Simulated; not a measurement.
# Charge state 0 of Mg_i (void) in SiC (F-43m), part 2 of 2

One charge state (0) of a interstitial in SiC (F-43m), run in a cell of 54 host atoms with 1 Mg put in.

Plane-wave PAW DFT, r2SCAN; relaxation and single points of a defect supercell.

So far: The structure; Geometry, r2SCAN.

### Step 3. Single point

Level of this step: plane-wave PAW DFT, r2SCAN; single point of a neutral defect supercell on the structure relaxed with r2SCAN; PAW set soft_1.

This run also reports how far each state near the gap is spread.

Input file q0.point/input.yaml:

```yaml
crystal:
  checkpoint: "../q0.relax.run"
  host: checkpoint
basis:
  ecutwfc: 500
  xc_grid: 2
hamiltonian:
  xc: r2scan
  pseudopotentials: { kind: paw, paw: { folder: soft_1 } }
kpoints:
  mp_grid: { grid: [2, 2, 2], shift: [0.5, 0.5, 0.5] }
scf:
  occupations: { method: fixed }
  max_iter: 80
output:
  forces: true
  eigenvalues: true
  charged_corrections:
    epsilon: 7.06
    static_epsilon: 10.43
    defect_position: [0.25, 0.25, 0.916667]
  eigenstates: { localisation: true }
  populations: true
  band_densities: [{ bands: [v1, v1] }, { bands: [c1, c1] }]
  write_density: true
  write_potential: true
  volumetric_format: npy
checkpoint:
  read: "../q0.relax.run"
  write: "../q0.point.run"
  compress: false
  write_wavefunctions: false
  write_every: 100000
```

Command:

```console
dft run input.yaml --threads 4 --pin off --max-ram 7536MiB --backend cpu --events-out ev --progress --plain --runs-dir out
```

Numbers of over 12 decimals in the logs are rounded to 6 here.

What it wrote:

```text
[...]
crystal.checkpoint: the structure is that of <dir>, a `relax` run, at its step 13: its result, under r2scan at a charge of 0 e; 55 atoms read, 0 with a starting moment; crystal.structure_sha256 for this input is
[...]
Crystal: 55 atoms, lattice volume = 558.142 Å³
Basis set: ecut = 500 eV, 14163 PW (Γ), exchange–correlation on 144×144×144 points (8 copies of the dense FFT grid, shifted against one another)
Bands: 168, of which v1, the nominal top of the filled ones, is band 113 counted from 1 (112 counted from 0)
Symmetry: 1 space group operations
[...]
k-points: 4 of 8 (time reversal used)
[...]
SCF iter   1: F=—  HF=-25983.615458 eV  |F-HF|=—  |Δ(HF+E_count)|=         —  Δρ=1.84e-6  dr2=1.51e-8  dr2_τ=2.19e-10  ethr=2.12e-11  ⟨swp⟩=3.0  Hψ=1579  notcnv=0
[...]
SCF iter   2: F=-25983.615458 eV  HF=-25983.615458 eV  |F-HF|=3.35e-9  |Δ(HF+E_count)|=   5.44e-9  Δρ=1.18e-6  dr2=6.35e-9  dr2_τ=7.89e-11  ethr=6.69e-12  ⟨swp⟩=7.0  Hψ=3260  notcnv=0
SCF 1 converged in 2 iterations: F = -25983.615458 eV  dr2 = 6.35e-9
[...]
SCF converged after 2 iterations
Free energy (F): -25983.615458 eV
[...]
Internal energy: -25983.615458 eV  (E = F + TS)
E sigma→0 (E₀):  -25983.615458 eV
Fermi energy:    12.210300 eV
[...]
--- Forces (eV/Å), atoms counted from 1 ---
  atom   1  Si     0.00167966     0.00336774     0.00550913
  atom   2  C      0.00063918     0.00029768    -0.00626166
  [... 4 atoms left out ...]
  atom   7  Si     0.00119220    -0.00321434     0.00428794
  atom   8  C      0.00160641    -0.00112673    -0.00041457
  [... 3 atoms left out ...]
  atom  12  C     -0.00032846    -0.00063413     0.00001345
  [... 6 atoms left out ...]
  atom  19  Si     0.00237766    -0.00568927     0.00328729
  atom  20  C     -0.00162131    -0.00148513    -0.00204563
  [... 4 atoms left out ...]
  atom  25  Si    -0.00538328    -0.01231007     0.00918656
  [... 3 atoms left out ...]
  atom  29  Si     0.01009229     0.00731160     0.00744704
  atom  30  C      0.00086626     0.00014923     0.00244596
  [... 24 atoms left out ...]
  atom  55  Mg    -0.01190668     0.00558570    -0.01097326
  max |Σ_I F_I| component: 4.25e-3 eV/Å
--- Band table (eV) ---
[...]
[... further k-points left out ...]
--- Löwdin populations: 55 sites ---
  site symbol       q [e]
     0     Si      2.9693
     1      C      5.0285
  [... 4 atoms left out ...]
     6     Si      3.1141
     7      C      5.0253
  [... 3 atoms left out ...]
    11      C      5.0284
  [... 6 atoms left out ...]
    18     Si      3.1141
    19      C      5.0248
  [... 4 atoms left out ...]
    24     Si      3.1063
  [... 3 atoms left out ...]
    28     Si      3.1142
    29      C      5.0259
  [... 24 atoms left out ...]
    54     Mg      8.2577
  spilling = 0.011197 (of n_electrons = 226.000000)
--- Band densities, each state counted as filled ---
  window                                       electrons  max residual (eV)  cut levels
  bands: [v1, v1]                               2.000000             2.6e-9           0
  bands: [c1, c1]                               2.000000             3.6e-5           0
```

The job ended after 28 s (4 threads of Arm Neoverse V1, shared host; peak memory 2.4 GiB).

States next to the filling edge at the first k-point, on the run's own zero (eigenstates.tsv). The participation number counts the atoms that a state is spread over, of 55; bands count from 0.

```
spin  band  energy (eV)  occupation  participation  largest share on  share
both   107        8.895        2.00           36.2                C6   0.05
both   108        8.983        2.00           41.0                C6   0.04
both   109        8.984        2.00           41.1                C6   0.04
both   110        9.532        2.00           37.9               C18   0.04
both   111        9.532        2.00           37.9                C4   0.04
both   112       12.210        2.00           46.7              Si19   0.04
both   113       12.301        0.00           47.3              Si29   0.04
both   114       12.527        0.00           49.4              Si27   0.03
both   115       12.942        0.00           39.9              Si29   0.05
both   116       13.059        0.00           44.5               Si7   0.04
both   117       13.184        0.00           50.7              Si25   0.03
```

Under r2SCAN at the first k-point of a 2×2×2 shifted mesh, the highest filled state is spread over 47 of 55 atoms, and the lowest empty one, 0.09 eV above it, is spread over 47 of 55 atoms.

Löwdin populations of the atoms near the centre, and their excess over far atoms of the same element, which can also hold differences between inequivalent host sites (the log counts sites from 0):

```
atom  distance from the centre (Å)  electrons  excess
Mg55                          0.01      8.258       -
 Si7                          2.13      3.114   0.168
Si25                          2.13      3.106   0.161
Si19                          2.14      3.114   0.168
Si29                          2.14      3.114   0.168
  C8                          2.17      5.025   0.046
  C2                          2.17      5.029   0.049
 C12                          2.17      5.028   0.049
```

Smooth density of the highest filled band in the ac plane at fractional y = 0.250, through the centre, with atoms of Mg within 0.45 Å of it.

Ten steps, logarithmic in the rise over the least value, from '0' (0.01 × 1e-2 Å⁻³) to '9' (1.95 × 1e-2 Å⁻³), each cell a mean:
```
86565445666789988865788899
86555455565688988865678898
76555555454467888764467888
75434555444335778764135788
65213456654102567753003577
54223456653223445653112456
43556666643566666434445555
54677788754788888645666677
75678889876899999865677777
76578889987899999875577787
75457888887689999875457787
75325678876467899874246777
75302467765225788864014677
65212345654223467753123466
43445565533445566533455555
53567777754666777655666666
65678888875677788866777777
75578888876577888876678887
75457889876567888775467887
75335789886446788865246888
75303578886313678874125788
65322456765433467764235677
44444455544666666544456776
64554456655788887645678888
```
Columns run along a (9.2 Å), rows up along c (9.2 Å). Atoms in or near the plane, at fractional coordinates: Mg at (0.25, 0.92).

Smooth density of the lowest empty band in the ac plane at fractional y = 0.250, through the centre, with atoms of Mg within 0.45 Å of it.

Values in units of 1e-2 Å⁻³, 13 rows by 16 columns, each cell a mean:
```
0.5 0.2 0.2 0.1 0.1 0.1 0.2 1.0 1.6 1.3 0.7 0.2 0.1 0.5 0.9 1.1
0.6 0.1 0.0 0.1 0.1 0.1 0.1 0.2 0.7 1.0 0.7 0.2 0.1 0.2 0.7 1.1
0.6 0.1 0.0 0.1 0.1 0.2 0.2 0.1 0.1 0.4 0.5 0.2 0.1 0.0 0.2 0.7
0.2 0.2 0.3 0.3 0.2 0.2 0.4 0.5 0.4 0.2 0.2 0.2 0.3 0.3 0.2 0.2
0.3 0.3 0.7 0.9 1.0 0.7 0.3 1.1 1.3 1.0 0.5 0.2 0.5 0.6 0.6 0.6
0.4 0.1 0.3 0.7 1.0 0.9 0.4 0.5 1.1 1.3 0.9 0.3 0.1 0.3 0.5 0.6
0.4 0.1 0.0 0.1 0.4 0.5 0.3 0.1 0.2 0.7 0.9 0.4 0.1 0.0 0.2 0.5
0.4 0.2 0.1 0.1 0.1 0.2 0.2 0.3 0.2 0.2 0.4 0.3 0.1 0.2 0.1 0.2
0.3 0.2 0.4 0.5 0.5 0.3 0.4 0.9 0.7 0.5 0.3 0.1 0.6 0.9 0.9 0.7
0.7 0.1 0.4 0.9 1.2 0.8 0.2 0.5 0.9 0.8 0.6 0.2 0.3 1.1 1.6 1.4
0.9 0.2 0.1 0.6 1.4 1.5 0.6 0.1 0.4 0.7 0.8 0.4 0.1 0.4 1.3 1.6
0.8 0.3 0.1 0.1 0.5 1.0 0.7 0.4 0.2 0.2 0.6 0.5 0.2 0.1 0.4 0.9
0.2 0.3 0.2 0.1 0.1 0.1 0.4 1.2 1.1 0.6 0.2 0.2 0.2 0.3 0.6 0.5
```
Columns run along a (9.2 Å), rows up along c (9.2 Å). Atoms in or near the plane, at fractional coordinates: Mg at (0.25, 0.92).

Electrostatic potential energy in the ac plane at fractional y = 0.250, through the centre, with atoms of Mg within 0.45 Å of it. With pseudopotentials it is smooth inside the atoms' cores, unlike the true potential.

Ten even steps from '_' (-22 eV) to '@' (13 eV), each cell a mean:
```
****##**::____..++******##%%@@@@%%**--::++%%@@@@@@##
%%%%%%##--______..##%%%%%%@@@@@@@@%%######%%@@@@@@@@
@@@@@@@@##..______++%%@@@@@@@@@@@@@@@@@@@@@@@@@@@@@@
@@@@@@@@@@##--__..++%%@@@@@@@@@@@@@@@@@@@@@@@@@@@@@@
%%@@@@@@@@@@##****##%%@@@@@@@@%%##%%%%@@@@@@@@@@%%##
==**%%@@@@@@%%##**##%%@@@@@@@@%%++==++%%@@@@@@@@##==
__..++%%@@@@@@##++--++%%@@@@@@%%==____==%%@@@@@@##--
____--##@@@@@@%%==....++%%@@@@@@**::__..**%%@@@@%%++
++--==##%%@@@@%%**--..==##@@@@@@%%**----**%%@@@@@@%%
%%####%%@@@@@@@@%%##++++##%%@@@@@@%%######%%@@@@@@@@
@@@@@@@@@@@@@@@@@@@@%%%%%%@@@@@@@@@@@@@@@@@@@@@@@@@@
@@@@@@@@@@@@@@@@@@@@@@@@@@@@@@@@@@@@@@@@@@@@@@@@@@@@
%%@@@@@@@@@@%%%%##%%@@@@@@@@@@%%####%%@@@@@@@@@@%%##
==**%%@@@@@@%%**====##@@@@@@@@%%++--++##@@@@@@@@##==
__..++%%@@@@%%++..__::##@@@@@@%%==____--##@@@@@@##--
..__--##@@@@@@##--____++%%@@@@%%**::__..**%%@@@@%%++
++--==##%%@@@@%%##==--++##@@@@@@%%**----**%%@@@@@@%%
%%####%%@@@@@@@@@@%%####%%@@@@@@@@%%%%####%%@@@@@@@@
@@@@@@@@@@@@@@@@@@@@@@@@@@@@@@@@@@@@@@@@@@@@@@@@@@@@
@@@@@@@@@@@@@@@@%%@@@@@@@@@@@@@@@@@@@@@@@@@@@@@@@@@@
%%@@@@@@@@@@@@%%####%%@@@@@@@@%%%%%%%%@@@@@@@@%%####
++##@@@@@@@@@@##++--++%%@@@@@@%%++==++%%@@@@@@%%**==
::++##%%%%%%%%##==....++%%@@@@%%==____==%%@@@@%%**::
::==**##++--++****--::==##@@@@%%**..__..**%%@@@@##==
```
Columns run along a (9.2 Å; values clipped at the 3rd and 97th percentile), rows up along c (9.2 Å). Atoms in or near the plane, at fractional coordinates: Mg at (0.25, 0.92).

From the caveats of place-levels on the r2SCAN run of this state at a 2×2×2 shifted mesh, each cut to its opening words:

- charge 0: a band-filling correction moves a carrier to the host's band edge, which changes its energy by -0.217 eV
- charge 0: its alignment with the host at atomic sites is doubtful: the mean over the far sites moves by -0.2154 eV from their farther parts to their nearer, more than [...]

### Step 4. What came out

- charge: 0
- total moment: none, the run has no spin polarisation
- energy gained in the first finished relaxation of this state as set up: 9.18 eV, from the start as set up
- largest displacement from the places given at the start: 0.25 Å
- neighbours of Mg55: Si 2.13, Si 2.14, Si 2.14, Si 2.14, C 2.17, C 2.17, C 2.17, C 2.17, C 2.17, C 2.18 Å
- highest filled state at the first k-point: spread over 47 of 55 atoms
- lowest empty state at the first k-point: 0.09 eV above it, spread over 47 of 55 atoms

In words: At charge 0 the cell relaxes by 9.18 eV from its start (a figure that depends in part on that start) in its first finished relaxation; after the last one (r2SCAN) atoms stand up to 0.25 Å from the places given at the start; at the first k-point the highest filled state is spread over 47 of 55 atoms and the lowest empty one lies 0.09 eV above it. place-levels (r2SCAN) holds charge 0 at 0 μB (lowest) and 2 μB (0.76 eV over the lowest), and puts (+1/0) at 1.77 eV (with band filling) above the valence top, with a gap of 1.71 eV. The energy fell by 9.179 eV from the randomly displaced start; against the sites as typed, Si29 ends farthest off, by 0.25 Å, once the mean shift is taken out. Under r2SCAN at a 2×2×2 shifted mesh, the place-levels run that reads this state adds a band-filling term of -0.22 eV, which it does where it finds carriers beyond a band edge of the host. Keep in mind: r2SCAN makes the gap too small and tends to spread out bound carriers.

[Logs are printed without paths, hosts, clocks, repeated set-up lines and the standing remarks that a program may print on its own settings, such as how far it seeks lower states.]

[Hosts, paths, dates, database ids (printed as entryN), source tags and the programs' standing remarks are cut or masked in the printed files.]

[A defect's name tells the site on which it was built; relaxed atoms can leave that site.]

[For some hosts the program warned that the k-mesh of the response run may be too coarse for force constants and the static dielectric constant; such warnings are not shown here.]
